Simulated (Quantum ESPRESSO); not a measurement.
# BaF2 (Frankdicksonite): modes at Γ and the response to a field, part 3 of 4

Which modes does BaF2 (Frankdicksonite) have at the zone centre?

Quantum ESPRESSO 7.5; DFT LDA, scalar-relativistic, plane waves, GBRV ultrasoft pseudopotentials.

So far. Step 6 (Zone-centre analysis): The rule also moves an optical mode by 0.3 cm⁻¹. Step 7 (Modes along a direction of q (1 0 0)): The field moves one mode, from 204 to 353 cm⁻¹; the others stay.

**9. Linear response at Γ, volume × 0.94**

It starts from a fresh copy of the ground state of step 8.

File ph.in:

```
phonons
 &inputph
    prefix='x',
    outdir='./tmp',
    fildyn='s.dyn',
    tr2_ph=1.0d-18,
    epsil=.true.,
 /
0.000000000000 0.000000000000 0.000000000000
```

Command:

```sh
> OMP_NUM_THREADS=1 mpirun -n 4 ph.x -nk 4 -in ph.in > ph.out
```

The program printed:

```text
[banners, grids, parts of the stress and lines that vanish by symmetry left out]
[banner, memory and clock lines left out]
Program PHONON v.7.5

     ./tmp/x.save/

     IMPORTANT: XC functional enforced from input :
     Exchange-correlation= PZ
                           (   1   1   0   0   0   0   0)
     Any further DFT definition will be discarded
     Please, verify this is what you really want

     G-vector sticks info

     negative rho (up, down):  8.997E-02 0.000E+00
     Reading collected, re-writing distributed wavefunctions in ./tmp/

     Number and degeneracy of irreps per q-point
       N         xq(1)         xq(2)         xq(3)   N irreps
       1   0.000000000   0.000000000   0.000000000       3
        3   3   3

     Calculation of q =    0.0000000   0.0000000   0.0000000

     phonons

     bravais-lattice index     =            2
     lattice parameter (alat)  =      11.2474  a.u.
     unit-cell volume          =     355.7101 (a.u.)^3
     number of atoms/cell      =            3
     number of atomic types    =            2
     kinetic-energy cut-off    =      55.0000  Ry
     charge density cut-off    =     440.0000  Ry
     convergence threshold     =      1.0E-18
     beta                      =       0.7000
     number of iterations used =            4
     Exchange-correlation= PZ
                           (   1   1   0   0   0   0   0)

     celldm(1)=   11.24740  celldm(2)=    0.00000  celldm(3)=    0.00000
     celldm(4)=    0.00000  celldm(5)=    0.00000  celldm(6)=    0.00000

     crystal axes: (cart. coord. in units of alat)
               a(1) = ( -0.5000  0.0000  0.5000 )
               a(2) = (  0.0000  0.5000  0.5000 )
               a(3) = ( -0.5000  0.5000  0.0000 )

     reciprocal axes: (cart. coord. in units 2 pi/alat)
               b(1) = ( -1.0000 -1.0000  1.0000 )
               b(2) = (  1.0000  1.0000  1.0000 )
               b(3) = ( -1.0000  1.0000 -1.0000 )

     Atoms inside the unit cell:

     Cartesian axes

     site n.  atom      mass           positions (alat units)
        1  Ba    137.3270   tau(    1) = (    0.00000    0.00000    0.00000  )
        2  F      18.9984   tau(    2) = (   -0.75000    0.75000    0.75000  )
        3  F      18.9984   tau(    3) = (   -0.25000    0.25000    0.25000  )

     Computing dynamical matrix for
                    q = (   0.0000000   0.0000000   0.0000000 )

     49 Sym.Ops. (with q -> -q+G )

     G cutoff = 1409.9284  (  55369 G-vectors)     FFT grid: ( 54, 54, 54)
     G cutoff =  704.9642  (  19603 G-vectors)  smooth grid: ( 40, 40, 40)
     number of k points=    29
                       cart. coord. in units 2pi/alat
        k(    1) = (   0.0000000   0.0000000   0.0000000), wk =   0.0039062
        k(    2) = (  -0.1250000   0.1250000  -0.1250000), wk =   0.0312500
        k(    3) = (  -0.2500000   0.2500000  -0.2500000), wk =   0.0312500
        [... further k-points left out ...]

     PseudoPot. # 1 for Ba read from file:
     ./pseudo/Ba.upf
     Pseudo is Ultrasoft + core correction, Zval = 10.0
     Using radial grid of  907 points,  7 beta functions with:
                l(1) =   0
                l(2) =   0
                l(3) =   1
                l(4) =   1
                l(5) =   2
                l(6) =   2
                l(7) =   3
     Q(r) pseudized with  6 coefficients,  rinner =    1.700   1.700   1.700
                                                       1.700   1.700   1.700
                                                       1.700

     PseudoPot. # 2 for F  read from file:
     ./pseudo/F.upf
     Pseudo is Ultrasoft, Zval =  7.0
     Using radial grid of  799 points,  4 beta functions with:
                l(1) =   0
                l(2) =   0
                l(3) =   1
                l(4) =   1
     Q(r) pseudized with  8 coefficients,  rinner =    0.950   0.950   0.950

     Mode symmetry, O_h (m-3m)  point group:

     Electric field:
     Dielectric constant
     Born effective charges as d Force / d E

     Atomic displacements:
     There are    3 irreducible representations

     Representation     1      3 modes -  To be done

     Representation     2      3 modes -  To be done

     Representation     3      3 modes -  To be done

     Alpha used in Ewald sum =   2.8000

     negative rho (up, down):  8.997E-02 0.000E+00

     Electric Fields Calculation

      iter #   1   av.it.:   4.9
      thresh= 1.000E-02 alpha_mix =  0.700 |ddv_scf|^2 =  1.748E-08

      iter #   2   av.it.:  10.2
      thresh= 1.322E-05 alpha_mix =  0.700 |ddv_scf|^2 =  1.183E-09

      iter #   3   av.it.:   9.7
      thresh= 3.439E-06 alpha_mix =  0.700 |ddv_scf|^2 =  7.222E-12

      iter #   4   av.it.:  10.0
      thresh= 2.687E-07 alpha_mix =  0.700 |ddv_scf|^2 =  2.138E-13

      iter #   5   av.it.:   9.6
      thresh= 4.624E-08 alpha_mix =  0.700 |ddv_scf|^2 =  1.786E-15

      iter #   6   av.it.:  10.2
      thresh= 4.226E-09 alpha_mix =  0.700 |ddv_scf|^2 =  4.373E-18

      iter #   7   av.it.:  10.2
      thresh= 2.091E-10 alpha_mix =  0.700 |ddv_scf|^2 =  1.307E-19

     End of electric fields calculation

          Dielectric constant in cartesian axis

          (       2.524225120      -0.000000000       0.000000000 )
          (      -0.000000000       2.524225120      -0.000000000 )
          (       0.000000000      -0.000000000       2.524225120 )

          Effective charges (d Force / dE) in cartesian axis without acoustic sum rule applied (asr)

           atom    1  Ba    Mean Z*:        2.67824
      Ex  (        2.67824       -0.00000       -0.00000 )
      Ey  (       -0.00000        2.67824        0.00000 )
      Ez  (       -0.00000        0.00000        2.67824 )
           atom    2  F     Mean Z*:       -1.33747
      Ex  (       -1.33747       -0.00000       -0.00000 )
      Ey  (       -0.00000       -1.33747        0.00000 )
      Ez  (       -0.00000        0.00000       -1.33747 )
           atom    3  F     Mean Z*:       -1.33747
      Ex  (       -1.33747       -0.00000       -0.00000 )
      Ey  (       -0.00000       -1.33747        0.00000 )
      Ez  (       -0.00000        0.00000       -1.33747 )

          Effective charges Sum: Mean:        0.00329
              0.00329       -0.00000       -0.00000
             -0.00000        0.00329        0.00000
             -0.00000        0.00000        0.00329

          Effective charges (d Force / dE) in cartesian axis with asr applied:
           atom    1  Ba    Mean Z*:        2.67714
      E*x (        2.67714       -0.00000        0.00000 )
      E*y (       -0.00000        2.67714       -0.00000 )
      E*z (        0.00000       -0.00000        2.67714 )
           atom    2  F     Mean Z*:       -1.33857
      E*x (       -1.33857        0.00000       -0.00000 )
      E*y (        0.00000       -1.33857        0.00000 )
      E*z (       -0.00000       -0.00000       -1.33857 )
           atom    3  F     Mean Z*:       -1.33857
      E*x (       -1.33857       -0.00000        0.00000 )
      E*y (        0.00000       -1.33857        0.00000 )
      E*z (       -0.00000        0.00000       -1.33857 )

     Representation #   1 modes #   1   2   3

     Self-consistent Calculation

      iter #   1   av.it.:   5.3
      thresh= 1.000E-02 alpha_mix =  0.700 |ddv_scf|^2 =  4.131E-07

      iter #   2   av.it.:   9.9
      thresh= 6.427E-05 alpha_mix =  0.700 |ddv_scf|^2 =  2.417E-09

      iter #   3   av.it.:   9.9
      thresh= 4.916E-06 alpha_mix =  0.700 |ddv_scf|^2 =  4.869E-12

      iter #   4   av.it.:  10.6
      thresh= 2.207E-07 alpha_mix =  0.700 |ddv_scf|^2 =  7.198E-14

      iter #   5   av.it.:   9.9
      thresh= 2.683E-08 alpha_mix =  0.700 |ddv_scf|^2 =  4.773E-16

      iter #   6   av.it.:  10.1
      thresh= 2.185E-09 alpha_mix =  0.700 |ddv_scf|^2 =  7.112E-19

     End of self-consistent calculation

     Convergence has been achieved

     Representation #   2 modes #   4   5   6

     Self-consistent Calculation

      iter #   1   av.it.:   5.2
      thresh= 1.000E-02 alpha_mix =  0.700 |ddv_scf|^2 =  2.443E-07

[...]
End of self-consistent calculation

     Convergence has been achieved

     Representation #   3 modes #   7   8   9

     Self-consistent Calculation

      iter #   1   av.it.:   5.0
      thresh= 1.000E-02 alpha_mix =  0.700 |ddv_scf|^2 =  9.359E-08

      iter #   2   av.it.:  10.0
      thresh= 3.059E-05 alpha_mix =  0.700 |ddv_scf|^2 =  5.823E-09

      iter #   3   av.it.:   9.9
      thresh= 7.631E-06 alpha_mix =  0.700 |ddv_scf|^2 =  1.441E-10

      iter #   4   av.it.:   9.9
      thresh= 1.201E-06 alpha_mix =  0.700 |ddv_scf|^2 =  5.719E-13

      iter #   5   av.it.:   9.9
      thresh= 7.562E-08 alpha_mix =  0.700 |ddv_scf|^2 =  1.308E-15

      iter #   6   av.it.:  10.0
      thresh= 3.617E-09 alpha_mix =  0.700 |ddv_scf|^2 =  1.335E-17

      iter #   7   av.it.:  10.5
      thresh= 3.653E-10 alpha_mix =  0.700 |ddv_scf|^2 =  1.975E-19

     End of self-consistent calculation

     Convergence has been achieved

     Number of q in the star =    1
     List of q in the star:
          1   0.000000000   0.000000000   0.000000000

          Dielectric constant in cartesian axis

          (       2.524225120      -0.000000000       0.000000000 )
          (      -0.000000000       2.524225120      -0.000000000 )
          (       0.000000000      -0.000000000       2.524225120 )

          Effective charges (d Force / dE) in cartesian axis without acoustic sum rule applied (asr)

           atom    1  Ba    Mean Z*:        2.67824
      Ex  (        2.67824       -0.00000       -0.00000 )
      Ey  (       -0.00000        2.67824        0.00000 )
      Ez  (       -0.00000        0.00000        2.67824 )
           atom    2  F     Mean Z*:       -1.33747
      Ex  (       -1.33747       -0.00000       -0.00000 )
      Ey  (       -0.00000       -1.33747        0.00000 )
      Ez  (       -0.00000        0.00000       -1.33747 )
           atom    3  F     Mean Z*:       -1.33747
      Ex  (       -1.33747       -0.00000       -0.00000 )
      Ey  (       -0.00000       -1.33747        0.00000 )
      Ez  (       -0.00000        0.00000       -1.33747 )

          Effective charges Sum: Mean:        0.00329
              0.00329       -0.00000       -0.00000
             -0.00000        0.00329        0.00000
             -0.00000        0.00000        0.00329

          Effective charges (d Force / dE) in cartesian axis with asr applied:
           atom    1  Ba    Mean Z*:        2.67714
      E*x (        2.67714       -0.00000        0.00000 )
      E*y (       -0.00000        2.67714       -0.00000 )
      E*z (        0.00000       -0.00000        2.67714 )
           atom    2  F     Mean Z*:       -1.33857
      E*x (       -1.33857        0.00000       -0.00000 )
      E*y (        0.00000       -1.33857        0.00000 )
      E*z (       -0.00000       -0.00000       -1.33857 )
           atom    3  F     Mean Z*:       -1.33857
      E*x (       -1.33857       -0.00000        0.00000 )
      E*y (        0.00000       -1.33857        0.00000 )
      E*z (       -0.00000        0.00000       -1.33857 )

     Diagonalizing the dynamical matrix

     q = (    0.000000000   0.000000000   0.000000000 )

 **************************************************************************
     freq (    1) =      -0.250323 [THz] =      -8.349888 [cm-1]
     freq (    2) =      -0.250323 [THz] =      -8.349888 [cm-1]
     freq (    3) =      -0.250323 [THz] =      -8.349888 [cm-1]
     freq (    4) =       7.106237 [THz] =     237.038535 [cm-1]
     freq (    5) =       7.106237 [THz] =     237.038535 [cm-1]
     freq (    6) =       7.106237 [THz] =     237.038535 [cm-1]
     freq (    7) =       8.562627 [THz] =     285.618501 [cm-1]
     freq (    8) =       8.562627 [THz] =     285.618501 [cm-1]
     freq (    9) =       8.562627 [THz] =     285.618501 [cm-1]
 **************************************************************************

     Mode symmetry, O_h (m-3m)  point group:

     freq (   1-   3) =         -8.3  [cm-1]   --> T_1u G_15  G_4- I
     freq (   4-   6) =        237.0  [cm-1]   --> T_1u G_15  G_4- I
     freq (   7-   9) =        285.6  [cm-1]   --> T_2g G_25' G_5+ R
```

It took 2.3 min on 4 MPI ranks of Intel Xeon Platinum 8375C at 2.90GHz (Ice Lake), shared host; 9.4 min of CPU time.

Read from the output:

| Item | Value |
| --- | --- |
| miss of the charge sum rule | 0.003300 e |
| largest acoustic frequency at the zone centre before the sum rule | -8.35 cm⁻¹ |
| highest optical zone-centre mode (no LO-TO term) | 285.6 cm⁻¹ |
| lowest optical zone-centre mode | 237.0 cm⁻¹ |
| mean high-frequency dielectric constant | 2.524 |
| largest Born charge in size (third of the trace) | 2.678 e |

Born charge (rows field, columns displacement), before the sum rule (e), principal values of the symmetric part by kind of site:

```
atom  atoms with these values    low  middle   high   mean
 Ba1                        1   2.68    2.68   2.68   2.68
  F2                        2  -1.34   -1.34  -1.34  -1.34
```

In full for Ba1:

```
2.68 0.00 0.00
0.00 2.68 0.00
0.00 0.00 2.68
```

High-frequency dielectric tensor:

```
2.52 0.00 0.00
0.00 2.52 0.00
0.00 0.00 2.52
```

The highest optical mode without the LO-TO term lies at 285.6 cm⁻¹, and the lowest at 237.0 cm⁻¹.

**10. Ground state, volume × 0.97**

File scf.in:

```
 &control
    calculation='scf',
    prefix='x',
    outdir='./tmp',
    pseudo_dir='./pseudo',
    tprnfor=.true.,
    tstress=.true.,
 /
 &system
    ibrav=2,
    celldm(1)=11.36580031,
    nat=3,
    ntyp=2,
    ecutwfc=55.0,
    ecutrho=440.0,
    occupations='fixed',
    nbnd=14,
 /
 &electrons
    conv_thr=1.0d-12,
    mixing_beta=0.7,
    electron_maxstep=100,
 /
ATOMIC_SPECIES
 Ba    137.3270  Ba.upf
 F      18.9984  F.upf
ATOMIC_POSITIONS crystal
 Ba     0.000000000   0.000000000   0.000000000
 F      0.750000000   0.750000000   0.750000000
 F      0.250000000   0.250000000   0.250000000
K_POINTS automatic
 8 8 8 0 0 0
```

Command:

```sh
> OMP_NUM_THREADS=1 mpirun -n 4 pw.x -nk 4 -in scf.in > scf.out
```

The program printed:

```text
[banners, grids, parts of the stress and lines that vanish by symmetry left out]
[banner, memory and clock lines left out]
Program PWSCF v.7.5

[...]
kinetic-energy cutoff     =      55.0000  Ry
     charge density cutoff     =     440.0000  Ry
     scf convergence threshold =      1.0E-12
[...]
Exchange-correlation=  SLA  PZ   NOGX NOGC
                           (   1   1   0   0   0   0   0)
[...]
48 Sym. Ops., with inversion, found
[...]
number of k points=    29
[...]
End of self-consistent calculation
[...]
highest occupied, lowest unoccupied level (ev):     3.7047   10.4889
!    total energy              =    -168.00586612 Ry
[...]
convergence has been achieved in  11 iterations
[...]
atom    1 type  1   force =    -0.00000000   -0.00000000   -0.00000000
     atom    2 type  2   force =     0.00000000    0.00000000    0.00000000
     atom    3 type  2   force =     0.00000000    0.00000000    0.00000000
     Total force =     0.000000     Total SCF correction =     0.000000
[...]
total   stress  (Ry/bohr**3)                   (kbar)     P=       23.37
[...]
XML data file, charge density, pseudopotentials, collected wavefunctions
```

Elapsed: 9.6 s, on 4 MPI ranks.

Numbers from this step:

```yaml
volume_per_atom: 18.13 Å³
pressure: 2.337 GPa
gap_on_the_k_mesh: 6.784 eV
```

**11. Zone-centre response, volume × 0.97**

It starts from a fresh copy of the ground state of step 10.

ph.in is that of step 9.

Command:

```sh
> OMP_NUM_THREADS=1 mpirun -n 4 ph.x -nk 4 -in ph.in > ph.out
```

The program printed:

```text
[banners, grids, parts of the stress and lines that vanish by symmetry left out]
[banner, memory and clock lines left out]
Program PHONON v.7.5

[...]
Exchange-correlation= PZ
                           (   1   1   0   0   0   0   0)
[...]
kinetic-energy cut-off    =      55.0000  Ry
     charge density cut-off    =     440.0000  Ry
     convergence threshold     =      1.0E-18
[...]
Exchange-correlation= PZ
                           (   1   1   0   0   0   0   0)
[...]
q = (   0.0000000   0.0000000   0.0000000 )
     49 Sym.Ops. (with q -> -q+G )
     G cutoff = 1439.7695  (  57001 G-vectors)     FFT grid: ( 54, 54, 54)
     G cutoff =  719.8848  (  20107 G-vectors)  smooth grid: ( 40, 40, 40)
     number of k points=    29
[...]
Mode symmetry, O_h (m-3m)  point group:
[...]
Dielectric constant
[...]
End of electric fields calculation
          Dielectric constant in cartesian axis
[...]
Effective charges Sum: Mean:        0.00327
[...]
Effective charges (d Force / dE) in cartesian axis with asr applied:
           atom    1  Ba    Mean Z*:        2.65236
[...]
atom    2  F     Mean Z*:       -1.32618
[...]
atom    3  F     Mean Z*:       -1.32618
[...]
q = (    0.000000000   0.000000000   0.000000000 )
[...]
freq (    1) =      -0.281995 [THz] =      -9.406326 [cm-1]
     freq (    2) =      -0.281995 [THz] =      -9.406326 [cm-1]
     freq (    3) =      -0.281995 [THz] =      -9.406326 [cm-1]
     freq (    4) =       6.581241 [THz] =     219.526564 [cm-1]
     freq (    5) =       6.581241 [THz] =     219.526564 [cm-1]
     freq (    6) =       6.581241 [THz] =     219.526564 [cm-1]
     freq (    7) =       8.110298 [THz] =     270.530427 [cm-1]
     freq (    8) =       8.110298 [THz] =     270.530427 [cm-1]
     freq (    9) =       8.110298 [THz] =     270.530427 [cm-1]
[...]
Mode symmetry, O_h (m-3m)  point group:
     freq (   1-   3) =         -9.4  [cm-1]   --> T_1u G_15  G_4- I
     freq (   4-   6) =        219.5  [cm-1]   --> T_1u G_15  G_4- I
     freq (   7-   9) =        270.5  [cm-1]   --> T_2g G_25' G_5+ R
```

It took 2.3 min on 4 MPI ranks; 9.3 min of CPU time.

Numbers from this step:

```
miss of the charge sum rule                                       : 0.003270 e
largest acoustic frequency at the zone centre before the sum rule : -9.41 cm⁻¹
highest optical zone-centre mode (no LO-TO term)                  : 270.5 cm⁻¹
lowest optical zone-centre mode                                   : 219.5 cm⁻¹
mean high-frequency dielectric constant                           : 2.490
largest Born charge in size (third of the trace)                  : 2.653 e
```

Born charge (rows field, columns displacement), before the sum rule (e), principal values of the symmetric part by kind of site:

```
atom  atoms with these values    low  middle   high   mean
 Ba1                        1   2.65    2.65   2.65   2.65
  F2                        2  -1.33   -1.33  -1.33  -1.33
```

In full for Ba1:

```
2.65 0.00 0.00
0.00 2.65 0.00
0.00 0.00 2.65
```

The highest optical mode without the LO-TO term lies at 270.5 cm⁻¹, -15.1 from the run before, and the lowest at 219.5 cm⁻¹.

**12. Ground state, volume × 1.03**

scf.in, as its differences from that of step 10:

```diff
@@ -10,3 +10,3 @@
     ibrav=2,
-    celldm(1)=11.36580031,
+    celldm(1)=11.59547432,
     nat=3,
```

Command:

```sh
> OMP_NUM_THREADS=1 mpirun -n 4 pw.x -nk 4 -in scf.in > scf.out
```

The program printed:

```text
[banners, grids, parts of the stress and lines that vanish by symmetry left out]
[banner, memory and clock lines left out]
Program PWSCF v.7.5

[...]
kinetic-energy cutoff     =      55.0000  Ry
     charge density cutoff     =     440.0000  Ry
     scf convergence threshold =      1.0E-12
[...]
Exchange-correlation=  SLA  PZ   NOGX NOGC
                           (   1   1   0   0   0   0   0)
[...]
48 Sym. Ops., with inversion, found
[...]
number of k points=    29
[...]
End of self-consistent calculation
[...]
highest occupied, lowest unoccupied level (ev):     3.0811    9.6259
!    total energy              =    -168.00601007 Ry
[...]
convergence has been achieved in  15 iterations
[...]
atom    1 type  1   force =     0.00000000    0.00000000    0.00000000
     atom    2 type  2   force =     0.00000000    0.00000000   -0.00000000
     atom    3 type  2   force =     0.00000000    0.00000000    0.00000000
     Total force =     0.000000     Total SCF correction =     0.000000
[...]
total   stress  (Ry/bohr**3)                   (kbar)     P=      -19.94
[...]
XML data file, charge density, pseudopotentials, collected wavefunctions
```

Elapsed: 13 s, on 4 MPI ranks; 51 s of CPU time.

Read from the output:

| Quantity | Value |
| --- | --- |
| volume per atom | 19.25 Å³ |
| pressure | -1.994 GPa |
| gap on the k-mesh | 6.545 eV |

(Continued in part 4 of 4.)

[Host names and launcher messages were left out of these logs when they were recorded.]

[Logs are printed without paths, hosts, clocks, repeated set-up lines and the standing remarks that a program may print on its own settings, such as how far it seeks lower states.]

[Hosts, paths, dates, database ids (printed as entryN), source tags and the programs' standing remarks are cut or masked in the printed files.]
